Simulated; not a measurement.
# Preparing MgO (Fm-3m) as a host crystal, part 2 of 2

Aim: the runs on the perfect crystal MgO (Fm-3m) that a defect calculation needs first.

Plane-wave PAW DFT, PBEsol; relaxation of the host's cell and atoms; PAW set soft_1 (the session's first sound run).

So far. Step 3 (Dielectric tensors of the host): The electronic dielectric tensor is isotropic, 3.24. The static dielectric tensor is isotropic, 10.37.

## Step 5: Defect free supercell at the zone centre

Level of this step: plane-wave PAW DFT, PBEsol; single point of the defect-free host, a test of the k-point sampling; PAW set soft_1.

The supercell is run at the zone centre, to see how far that sampling misses the dense mesh.

System of this step: MgO (Fm-3m). The cell holds 72 atoms: 36 Mg and 36 O. Its edges and angles: a = 8.941 Å, b = 8.941 Å, c = 11.921 Å, α = 60.0°, β = 60.0°, γ = 60.0°.

pristine.sampling_gamma/input.yaml reads:

```yaml
crystal:
  lattice:
    - [0.0, 6.3222985384, 6.3222985384]
    - [6.3222985384, 0.0, 6.3222985384]
    - [8.4297313845, 8.4297313845, 0.0]
  atoms:
    - { symbol: Mg, position: [0.0, 0.0, 0.0] }
    - { symbol: O, position: [0.1666666667, 0.1666666667, 0.125] }
    - { symbol: Mg, position: [0.0, 0.0, 0.25] }
    - { symbol: O, position: [0.1666666667, 0.1666666667, 0.375] }
    - { symbol: Mg, position: [0.0, 0.0, 0.5] }
    - { symbol: O, position: [0.1666666667, 0.1666666667, 0.625] }
    - { symbol: Mg, position: [0.0, 0.0, 0.75] }
    - { symbol: O, position: [0.1666666667, 0.1666666667, 0.875] }
    - { symbol: Mg, position: [0.0, 0.3333333333, 0.0] }
    - { symbol: O, position: [0.1666666667, 0.5, 0.125] }
    - { symbol: Mg, position: [0.0, 0.3333333333, 0.25] }
    - { symbol: O, position: [0.1666666667, 0.5, 0.375] }
    - { symbol: Mg, position: [0.0, 0.3333333333, 0.5] }
    - { symbol: O, position: [0.1666666667, 0.5, 0.625] }
    - { symbol: Mg, position: [0.0, 0.3333333333, 0.75] }
    - { symbol: O, position: [0.1666666667, 0.5, 0.875] }
    - { symbol: Mg, position: [0.0, 0.6666666667, 0.0] }
    - { symbol: O, position: [0.1666666667, 0.8333333333, 0.125] }
    - { symbol: Mg, position: [0.0, 0.6666666667, 0.25] }
    - { symbol: O, position: [0.1666666667, 0.8333333333, 0.375] }
    - { symbol: Mg, position: [0.0, 0.6666666667, 0.5] }
    - { symbol: O, position: [0.1666666667, 0.8333333333, 0.625] }
    - { symbol: Mg, position: [0.0, 0.6666666667, 0.75] }
    - { symbol: O, position: [0.1666666667, 0.8333333333, 0.875] }
    - { symbol: Mg, position: [0.3333333333, 0.0, 0.0] }
    - { symbol: O, position: [0.5, 0.1666666667, 0.125] }
    - { symbol: Mg, position: [0.3333333333, 0.0, 0.25] }
    - { symbol: O, position: [0.5, 0.1666666667, 0.375] }
    - { symbol: Mg, position: [0.3333333333, 0.0, 0.5] }
    - { symbol: O, position: [0.5, 0.1666666667, 0.625] }
    - { symbol: Mg, position: [0.3333333333, 0.0, 0.75] }
    - { symbol: O, position: [0.5, 0.1666666667, 0.875] }
    - { symbol: Mg, position: [0.3333333333, 0.3333333333, 0.0] }
    - { symbol: O, position: [0.5, 0.5, 0.125] }
    - { symbol: Mg, position: [0.3333333333, 0.3333333333, 0.25] }
    - { symbol: O, position: [0.5, 0.5, 0.375] }
    - { symbol: Mg, position: [0.3333333333, 0.3333333333, 0.5] }
    - { symbol: O, position: [0.5, 0.5, 0.625] }
    - { symbol: Mg, position: [0.3333333333, 0.3333333333, 0.75] }
    - { symbol: O, position: [0.5, 0.5, 0.875] }
    - { symbol: Mg, position: [0.3333333333, 0.6666666667, 0.0] }
    - { symbol: O, position: [0.5, 0.8333333333, 0.125] }
    - { symbol: Mg, position: [0.3333333333, 0.6666666667, 0.25] }
    - { symbol: O, position: [0.5, 0.8333333333, 0.375] }
    - { symbol: Mg, position: [0.3333333333, 0.6666666667, 0.5] }
    - { symbol: O, position: [0.5, 0.8333333333, 0.625] }
    - { symbol: Mg, position: [0.3333333333, 0.6666666667, 0.75] }
    - { symbol: O, position: [0.5, 0.8333333333, 0.875] }
    - { symbol: Mg, position: [0.6666666667, 0.0, 0.0] }
    - { symbol: O, position: [0.8333333333, 0.1666666667, 0.125] }
    - { symbol: Mg, position: [0.6666666667, 0.0, 0.25] }
    - { symbol: O, position: [0.8333333333, 0.1666666667, 0.375] }
    - { symbol: Mg, position: [0.6666666667, 0.0, 0.5] }
    - { symbol: O, position: [0.8333333333, 0.1666666667, 0.625] }
    - { symbol: Mg, position: [0.6666666667, 0.0, 0.75] }
    - { symbol: O, position: [0.8333333333, 0.1666666667, 0.875] }
    - { symbol: Mg, position: [0.6666666667, 0.3333333333, 0.0] }
    - { symbol: O, position: [0.8333333333, 0.5, 0.125] }
    - { symbol: Mg, position: [0.6666666667, 0.3333333333, 0.25] }
    - { symbol: O, position: [0.8333333333, 0.5, 0.375] }
    - { symbol: Mg, position: [0.6666666667, 0.3333333333, 0.5] }
    - { symbol: O, position: [0.8333333333, 0.5, 0.625] }
    - { symbol: Mg, position: [0.6666666667, 0.3333333333, 0.75] }
    - { symbol: O, position: [0.8333333333, 0.5, 0.875] }
    - { symbol: Mg, position: [0.6666666667, 0.6666666667, 0.0] }
    - { symbol: O, position: [0.8333333333, 0.8333333333, 0.125] }
    - { symbol: Mg, position: [0.6666666667, 0.6666666667, 0.25] }
    - { symbol: O, position: [0.8333333333, 0.8333333333, 0.375] }
    - { symbol: Mg, position: [0.6666666667, 0.6666666667, 0.5] }
    - { symbol: O, position: [0.8333333333, 0.8333333333, 0.625] }
    - { symbol: Mg, position: [0.6666666667, 0.6666666667, 0.75] }
    - { symbol: O, position: [0.8333333333, 0.8333333333, 0.875] }
basis:
  ecutwfc: 420
  xc_grid: 2
hamiltonian:
  xc: pbesol
  pseudopotentials: { kind: paw, paw: { folder: soft_1 }, xc_functional: pbe }
kpoints:
  mp_grid: { grid: [1, 1, 1] }
scf:
  occupations: { method: fermi_dirac, width: 0.01 }
  max_iter: 100
  lower_state_search: "off"
checkpoint:
  write: "../pristine.sampling_gamma.run"
  compress: false
  write_wavefunctions: false
  write_every: 100000
```

Started as:

```console
> dft run input.yaml --threads 32 --pin off --max-ram 84787MiB --backend cuda --events-out ev --progress --plain --runs-dir out --max-vram 78GiB
```

Numbers of over 12 decimals in the logs are rounded to 6 here.

Log:

```text
[...]
device memory: the entry about to start is reckoned to put 3.5 GiB on a device that reports 172.0 GiB free (of which the cap on the GPU budget leaves the run 78.0 GiB)
GPU FFT provider: cuFFT
GPU libraries: cuBLAS 13.8.1, cuFFT 12.4.0, cuSOLVER 12.3.2
GPU matrix products: emulated (plane waves: as basis.precision tells), large ones in fixed point in workspaces of 1.00 GiB
Crystal: 72 atoms, lattice volume = 673.897 Å³
Basis set: ecut = 420 eV, 13123 PW (Γ), exchange–correlation on 120×120×160 points (8 copies of the dense FFT grid, shifted against one another)
Bands: 360, of which v1, the nominal top of the filled ones, is band 288 counted from 1 (287 counted from 0)
Symmetry: 144 space group operations
[...]
k-points: 1
[...]
GPU buffer pool allocated for 288000 grid points (all kernels)
GPU transforms: local potential and band sums: pruned to the plane-wave sphere, on 60×60×80
[...]
SCF iter   1: F=—  HF=-89129.615787 eV  |Δ(HF+E_count)|=         —  Δρ=7.10e-2  dr2=1.71e1  Hψ=1497
[...]
SCF iter   4: F=—  HF=-89129.626182 eV  |Δ(HF+E_count)|=   2.94e-2  Δρ=2.80e-3  dr2=4.58e-2  Hψ=443
automatic band count: iteration 4 solves 333 bands in place of 360: the levels show a gap, and the empty bands left out lie too high to hold charge; the band table lists the bands solved (type scf.n_extra_bands for more)
SCF iter   5: F=—  HF=-89129.625212 eV  |Δ(HF+E_count)|=   9.70e-4  Δρ=5.98e-4  dr2=1.25e-3  Hψ=443
[...]
SCF iter   8: F=-89129.624181 eV  HF=-89129.624181 eV  |Δ(HF+E_count)|=   1.95e-7  Δρ=1.60e-6  dr2=1.62e-8  Hψ=877
SCF 1 converged in 8 iterations: F = -89129.624181 eV  dr2 = 1.62e-8
[...]
SCF converged after 8 iterations
Free energy (F): -89129.624181 eV
[...]
Internal energy: -89129.624181 eV  (E = F + TS)
E sigma→0 (E₀):  -89129.624181 eV
Fermi energy:    10.258547 eV
[...]
```

Wall time 1.2 s (1 × NVIDIA GB200 with 32 threads of Arm Neoverse V2, shared host); peak memory 0.98 GiB; 2.4 s of CPU time.

## Step 6: Defect free supercell at the quarter point

The supercell is run at one point off the zone centre, to see how far that sampling misses the dense mesh.

pristine.sampling_quarter/input.yaml, as its differences from pristine.sampling_gamma/input.yaml of step 5:

```diff
@@ -85,3 +85,3 @@
 kpoints:
-  mp_grid: { grid: [1, 1, 1] }
+  mp_grid: { grid: [1, 1, 1], shift: [0.25, 0.25, 0.25] }
 scf:
@@ -91,3 +91,3 @@
 checkpoint:
-  write: "../pristine.sampling_gamma.run"
+  write: "../pristine.sampling_quarter.run"
   compress: false
```

Log:

```text
[...]
GPU FFT provider: cuFFT
GPU libraries: cuBLAS 13.8.1, cuFFT 12.4.0, cuSOLVER 12.3.2
[...]
Crystal: 72 atoms, lattice volume = 673.897 Å³
Basis set: ecut = 420 eV, 13123 PW (Γ), exchange–correlation on 120×120×160 points (8 copies of the dense FFT grid, shifted against one another)
Bands: 360, of which v1, the nominal top of the filled ones, is band 288 counted from 1 (287 counted from 0)
Symmetry: 144 space group operations
[...]
k-points: 1
[...]
GPU buffer pool allocated for 288000 grid points (all kernels)
[...]
SCF iter   1: F=—  HF=-89130.990959 eV  |Δ(HF+E_count)|=         —  Δρ=7.12e-2  dr2=1.71e1  Hψ=1501
[...]
SCF iter   8: F=-89130.871353 eV  HF=-89130.871353 eV  |Δ(HF+E_count)|=   2.24e-8  Δρ=6.41e-7  dr2=2.64e-9  Hψ=868
SCF 1 converged in 8 iterations: F = -89130.871353 eV  dr2 = 2.64e-9
[...]
SCF converged after 8 iterations
Free energy (F): -89130.871353 eV
[...]
Internal energy: -89130.871353 eV  (E = F + TS)
E sigma→0 (E₀):  -89130.871353 eV
Fermi energy:    10.420687 eV
[...]
```

Wall time 1.3 s (1 × NVIDIA GB200 with 32 threads); peak memory 1.1 GiB.

## Step 7: Summary of results

| Item | Value |
| --- | --- |
| primitive cell vectors, lengths | 2.980, 2.980, 2.980 Å |
| electronic dielectric constant | 3.24 |
| static dielectric constant | 10.37 |
| gap on the k-mesh of the response run (PBEsol) | 4.62 eV |
| energy an atom at the zone centre alone less that on the dense mesh | 0.026 eV |
| energy an atom at one point at (¼, ¼, ¼) less that on the dense mesh | 0.008 eV |

**Reading.** Step 2: The cell grew by 1.5 % in volume. The k-mesh can miss the band edges, so this gap is an upper bound at this level. All at zero temperature.

Calculation against experiment:

| quantity | measured | PBEsol |
| --- | --- | --- |
| lattice constant a (Å) | 4.2118 | 4.215 (+0.1 %) |
| ε∞ (mean of the tensor) | 2.95 | 3.24 (+10.0 %) |

Measured values from arxiv:1807.05012 (2018) and arxiv:0704.2267 (2007).

How well it matches: The lattice constant a is off by +0.1 %: good agreement. The ε∞ is off by +10.0 %: fair agreement. The grades are ours: good and fair within 0.7 and 1.5 % for the lattice constant a and 7 and 18 % for the ε∞. Zero-point motion and thermal expansion (measured at up to 300 K) are not in the computed lattice constants.

[Logs are printed without paths, hosts, clocks, repeated set-up lines and the standing remarks that a program may print on its own settings, such as how far it seeks lower states.]

[Hosts, paths, dates, database ids (printed as entryN), source tags and the programs' standing remarks are cut or masked in the printed files.]

[Runs of the host that timed out are not shown.]

[For some hosts the program warned that the k-mesh of the response run may be too coarse for force constants and the static dielectric constant; such warnings are not always shown.]
